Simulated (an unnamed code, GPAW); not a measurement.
# How Ag2BrCl (model structure) absorbs and reflects light, part 2 of 3

Aim: the dielectric function of Ag2BrCl (model structure), and the optical constants that follow from it. The cell was made here by substitution or stacking, whether or not such a phase is known. It was built so: 1 of the 2 Cl atoms of the cell replaced by Br in the P2_1/m structure of AgCl. The cell is first relaxed with the unnamed code.

GPAW 26.7.0; DFT, PBE, plane-wave PAW (GPAW data sets), scalar-relativistic, RPA, optical limit.

So far: Set-up; Relaxation.

## Step 3: Ground state

First the ground state: is it a metal or has it a gap?

This step: DFT, PBE, plane-wave PAW (GPAW data sets), scalar-relativistic, ground state (GPAW 26.7.0).

Input file gs.py:

```python
from ase import Atoms
from ase.dft.bandgap import bandgap
from gpaw import GPAW, PW, FermiDirac

atoms = Atoms(['Ag', 'Ag', 'Br', 'Cl'],
              cell=[[4.05330859, 0.00000000, 0.19824444],
                    [0.00000000, 4.06539069, 0.00000000],
                    [-0.28551744, 0.00000000, 5.70382596]],
              scaled_positions=[[0.74853251, 0.75000000, 0.75001986],
                                [0.24923968, 0.25000000, 0.25052038],
                                [0.25035945, 0.25000000, 0.75005353],
                                [0.75186835, 0.75000000, 0.24940622]],
              pbc=[True, True, True])
atoms.calc = GPAW(mode=PW(450), xc='PBE', kpts={'size': (6, 6, 4), 'gamma': True},
                  occupations=FermiDirac(0.05), maxiter=150, txt='gs.txt')
print('energy (eV)', atoms.get_potential_energy())
print('Fermi level (eV)', atoms.calc.get_fermi_level())
print('valence electrons', atoms.calc.get_number_of_electrons())
print('gap (eV)', bandgap(atoms.calc, output=None)[0])
print('direct gap (eV)', bandgap(atoms.calc, direct=True, output=None)[0])
atoms.calc.write('gs.gpw')
```

Launch:

```console
OMP_NUM_THREADS=1 python gs.py
```

Numbers of over 12 decimals in the logs are rounded to 6 here.

The log of the run:

```text
__  _  _
 | _ |_)|_||  |
 |__||  | ||/\| - 26.7.0

Versions:
  Python: 3.12.14
  ASE:    3.29.0
  Numpy:  2.5.5
  Scipy:  1.18.1
  Libxc:  7.0.0

Input parameters:
  mode=PW(ecut=450.000000),
  kpts=MonkhorstPack(size=(6, 6, 4), gamma=True),
  maxiter=150,
  occupations=Occupations(name='fermi-dirac', width=0.05, fixmagmom=False),
  xc=XC(name='PBE')

Diagonalizing LCAO Hamiltonian
Converting LCAO to pw mode

             Ag
       Br

              Cl
        Ag

Atoms  # Å, Bohr magnetons
|   | symbol |        x |        y |        z |    initial magnetic moments |
| 0 |     Ag | 2.819890 | 3.049043 | 4.426375 | ( 0.0000,  0.0000,  0.0000) |
| 1 |     Ag | 0.938717 | 1.016348 | 1.478335 | ( 0.0000,  0.0000,  0.0000) |
| 2 |     Br | 0.800631 | 1.016348 | 4.327807 | ( 0.0000,  0.0000,  0.0000) |
| 3 |     Cl | 2.976345 | 3.049043 | 1.571623 | ( 0.0000,  0.0000,  0.0000) |

Unit cell  # Å
| periodic |         x |        y |        z |  lengths |    angles |
|      yes |  4.053309 | 0.000000 | 0.198244 | 4.058154 | 90.000000 |
|      yes |  0.000000 | 4.065391 | 0.000000 | 4.065391 | 90.065609 |
|      yes | -0.285517 | 0.000000 | 5.703826 | 5.710968 | 90.000000 |

Number of symmetries: 1
Symmetry operations  # r_c * U_cc + t_c -> r_c
|   | kind |            matrix            |
| 0 |  E   |  1, 0, 0,  0, 1, 0,  0, 0, 1 |

BZ-sampling:
  Number of BZ points: 144
  Number of IBZ points: 76

  Monkhorst-Pack size: [6, 6, 4]
  Monkhorst-Pack shift: [0.083333, 0.083333, 0.125]

K-points  # in reciprocal-cell coordinates
|     |                                coordinates |     weight |
|   0 | (  0.00000000,   0.00000000,   0.00000000) | 0.00694444 |
|   1 | (  0.00000000,   0.00000000,   0.25000000) | 0.01388889 |
|   2 | (  0.00000000,   0.00000000,   0.50000000) | 0.00694444 |
|   3 | (  0.00000000,   0.16666667,  -0.25000000) | 0.01388889 |
|   4 | (  0.00000000,   0.16666667,   0.00000000) | 0.01388889 |
|   5 | (  0.00000000,   0.16666667,   0.25000000) | 0.01388889 |
|   6 | (  0.00000000,   0.16666667,   0.50000000) | 0.01388889 |
|   7 | (  0.00000000,   0.33333333,  -0.25000000) | 0.01388889 |
|   8 | (  0.00000000,   0.33333333,   0.00000000) | 0.01388889 |
|   9 | (  0.00000000,   0.33333333,   0.25000000) | 0.01388889 |
| ... |                                            |            |
|  75 | (  0.50000000,   0.50000000,   0.50000000) | 0.00694444 |

Plane wave coefficients: 2072
Cutoff: 450.000000 eV

Spin-components: 1 (collinear spins)
Bands:           32
Projectors:      22
Spin-degeneracy: 2
Datatype:        complex128

Parallelization:
  kpt:    1
  domain: 1
  band:   1

Density:
  Valence electrons: 48.0
  Components: 1
  Grid points: [20 20 28]
  Charge: 0.0  # |e|

Potential:
  Grid points: [20 20 28]

species:
  Ag:
    name:    Silver
    id:
    Z:       47.0
    valence: 17
    core:    30
    charge:  0.0  # [|e|]
    compensation charges:
      type: gauss
      rc: 0.40  # [Å]
      lmax: 2
    cutoffs:
      filter: 2.35  # [Å]
      core: 2.19  # [Å]
    projectors
    | kind |    occ | energy [eV] | rcut [Å] |
    |   5s |  1.000 |      -4.401 |    1.286 |
    |   4p |  6.000 |     -58.577 |    1.328 |
    |   5p |  0.000 |      -0.738 |    1.328 |
    |   4d | 10.000 |      -7.446 |    1.180 |
    |    s |        |      22.811 |    1.286 |
    |    d |        |      19.766 |    1.180 |

    Using partial waves for Ag as LCAO basis

  Br:
    name:    Bromine
    id:
    Z:       35.0
    valence: 7
    core:    28
    charge:  0.0  # [|e|]
    compensation charges:
      type: gauss
      rc: 0.35  # [Å]
      lmax: 2
    cutoffs:
      filter: 1.98  # [Å]
      core: 2.38  # [Å]
    projectors
    | kind |    occ | energy [eV] | rcut [Å] |
    |   4s |  2.000 |     -20.121 |    1.111 |
    |   4p |  5.000 |      -7.861 |    1.111 |
    |    s |        |       7.091 |    1.111 |
    |    p |        |      19.351 |    1.111 |
    |    d |        |       0.000 |    1.111 |

    Using partial waves for Br as LCAO basis

  Cl:
    name:    Chlorine
    id:
    Z:       17.0
    valence: 7
    core:    10
    charge:  0.0  # [|e|]
    compensation charges:
      type: gauss
      rc: 0.25  # [Å]
      lmax: 2
    cutoffs:
      filter: 1.40  # [Å]
      core: 1.49  # [Å]
    projectors
    | kind |    occ | energy [eV] | rcut [Å] |
    |   3s |  2.000 |     -20.689 |    0.794 |
    |   3p |  5.000 |      -8.594 |    0.794 |
    |    s |        |       6.523 |    0.794 |
    |    p |        |      18.617 |    0.794 |
    |    d |        |       0.000 |    0.794 |

    Using partial waves for Cl as LCAO basis

Reference energy: -372652.849832  # eV

eigensolver:
  PPCG
  Converge bands: occupied
  niter=2

density mixing:
  MSR1-Mixer
  Pratt-step length: 0.05
  Maximum mixing coefficient: 0.75
  Old densities: 10
  SVD Regularization: 0.005
  Good broyden scale: 1.0
  Trust region scale: 1.0
  Backstep threshold: 4.0
  History deletion threshold: 6.0
  Fourier metric: weight=20.0, sigma=0.015

occupation numbers:
  Fermi-Dirac:
    width: 0.0500  # eV

poisson solver:
  ecut: 3600.000000  # eV

xc functional:
  name: PBE with 2 nearest neighbor stencil

convergence criteria:
- Maximum [total energy] change in last 3 cyles: 0.0005 eV / valence electron
- Maximum integral of absolute [dens]ity change: 0.0001 electrons / valence electron
- Maximum integral of absolute [eigenst]ate change: 4e-08 eV^2 / valence electron
maximum number of iterations: 150

SCF iterations
|iter     |      energy | eigst |  dens |
|iter:   1||  -10.854336 | -0.72 |       |
|iter:   2||  -10.787128 | -2.40 | -1.56 |
|iter:   3||  -10.553779 | -1.97 | -1.60 |
|iter:   4||  -10.551175 | -3.50 | -2.06 |
|iter:   5||  -10.551312c| -4.38 | -2.40 |
|iter:   6||  -10.551312c| -5.13 | -3.10 |
|iter:   7||  -10.551329c| -6.80 | -3.64 |
|iter:   8||  -10.551332c| -7.47c| -4.07c|

Converged in 8 steps
Energy contributions relative to reference atoms: (reference = -372652.849832)

Energy contributions:
  Kinetic:          19.945301
  Coulomb:         -19.634344
  Zero:              0.051522
  External:          0.000000
  Xc:              -10.913786
  Entropy:          -0.000050
  Spinorbit:         0.000000
  ----------------------------
  Free energy:     -10.551357
  Extrapolated:    -10.551332

dipole moment: (-0.584327, -0.565093, 0.300264)  # |e|*Ang

Fermi level: 4.046
Eigenvalues  # (at kpt = [0.000, 0.000, 0.000])
| band index |      eig [eV] | occ [0-2] |
|          0 |       -49.866 |     2.000 |
|        ... |               |           |
|         16 |         1.114 |     2.000 |
|         17 |         1.308 |     2.000 |
|         18 |         1.467 |     2.000 |
|         19 |         1.467 |     2.000 |
|         20 |         1.531 |     2.000 |
|         21 |         1.538 |     2.000 |
|         22 |         1.569 |     2.000 |
|         23 |         1.577 |     2.000 |
|         24 |         4.312 |     0.010 |
|         25 |         5.553 |     0.000 |
|         26 |        11.061 |     0.000 |
|         27 |        12.209 |     0.000 |
|         28 |        13.850 |     0.000 |
|         29 |        13.869 |     0.000 |
|         30 |        13.899 |     0.000 |
|         31 |        14.516 |     0.000 |

Gap: 0.600 eV
Transition (v -> c):
  (s=0, k=64, n=23, [0.50, 0.00, 0.50]) -> (s=0, k=0, n=24, [0.00, 0.00, 0.00])
Direct/indirect transitions are different
Direct gap: 2.735 eV
Transition at: (s=0, k=0, n=23, [0.00, 0.00, 0.00])

--- standard output ---
energy (eV) -10.551332
Fermi level (eV) 4.046167
valence electrons 48.0
gap (eV) 0.600219
direct gap (eV) 2.735036
```

This step gave:

```
energy                 : -10.55 eV
Fermi energy           : 4.046 eV
gap on the k-mesh      : 0.6002 eV
direct gap on the mesh : 2.735 eV
electrons              : 48
```

There is a gap, 0.60 eV on this mesh (points off the mesh can give less), so no carriers' term is needed.

## Step 4: Bands for the response

At the fixed density, many empty bands are solved on the mesh of the response, since the spectrum sums over them.

This step: DFT, PBE, plane-wave PAW (GPAW data sets), scalar-relativistic, bands at fixed density (GPAW 26.7.0).

Input file nscf.py:

```python
from ase.dft.bandgap import bandgap
from gpaw import GPAW, FermiDirac

calc = GPAW('gs.gpw').fixed_density(kpts={'size': (6, 6, 6), 'gamma': True}, nbands=75, convergence={'bands': 69},
                                    occupations=FermiDirac(0.001), txt='nscf.txt')
print('gap (eV)', bandgap(calc, output=None)[0])
print('direct gap (eV)', bandgap(calc, direct=True, output=None)[0])
print('top band over the Fermi level (eV)', min(calc.get_eigenvalues(kpt=k)[68] for k in range(len(calc.get_ibz_k_points()))) - calc.get_fermi_level())
calc.write('full.gpw', mode='all')
```

Launch:

```console
OMP_NUM_THREADS=1 python nscf.py
```

The log of the run:

```text
Diagonalizing LCAO Hamiltonian
Converting LCAO to pw mode
convergence criteria:
- Maximum integral of absolute [eigenst]ate change: 4e-08 eV^2 / valence electron
maximum number of iterations: 150

SCF iterations
|iter     |      energy | eigst |  dens |
|iter:   1||             | +3.34 |       |
|iter:   2||             | +2.15 |       |
|iter:   3||             | +1.08 |       |
|iter:   4||             | +0.15 |       |
|iter:   5||             | -0.57 |       |
|iter:   6||             | -1.19 |       |
|iter:   7||             | -1.81 |       |
|iter:   8||             | -2.34 |       |
|iter:   9||             | -2.91 |       |
|iter:  10||             | -3.45 |       |
|iter:  11||             | -4.01 |       |
|iter:  12||             | -4.60 |       |
|iter:  13||             | -5.21 |       |
|iter:  14||             | -5.83 |       |
|iter:  15||             | -6.47 |       |
|iter:  16||             | -7.03 |       |
|iter:  17||             | -7.45c|       |
SCF steps: 17
  __  _  _
 | _ |_)|_||  |
 |__||  | ||/\| - 26.7.0

Versions:
  Python: 3.12.14
  ASE:    3.29.0
  Numpy:  2.5.5
  Scipy:  1.18.1
  Libxc:  7.0.0

Input parameters:
  mode=PW(ecut=450.000000),
  convergence={'bands': 69},
  gpts=array([20, 20, 28]),
  kpts=MonkhorstPack(size=(6, 6, 6), gamma=True),
  maxiter=150,
  nbands=75,
  occupations=Occupations(name='fermi-dirac', width=0.001, fixmagmom=False),
  parallel={},
  xc=XC(name='PBE')

--- standard output ---
gap (eV) 0.600219
direct gap (eV) 2.735036
top band over the Fermi level (eV) 29.051230
```

(Continued in part 3 of 3.)

[Machine, clock and banner lines and Python warnings are left out of the logs.]

[Logs are printed without paths, hosts, clocks, repeated set-up lines and the standing remarks that a program may print on its own settings, such as how far it seeks lower states.]

[Hosts, paths, dates, database ids (printed as entryN), source tags and the programs' standing remarks are cut or masked in the printed files.]
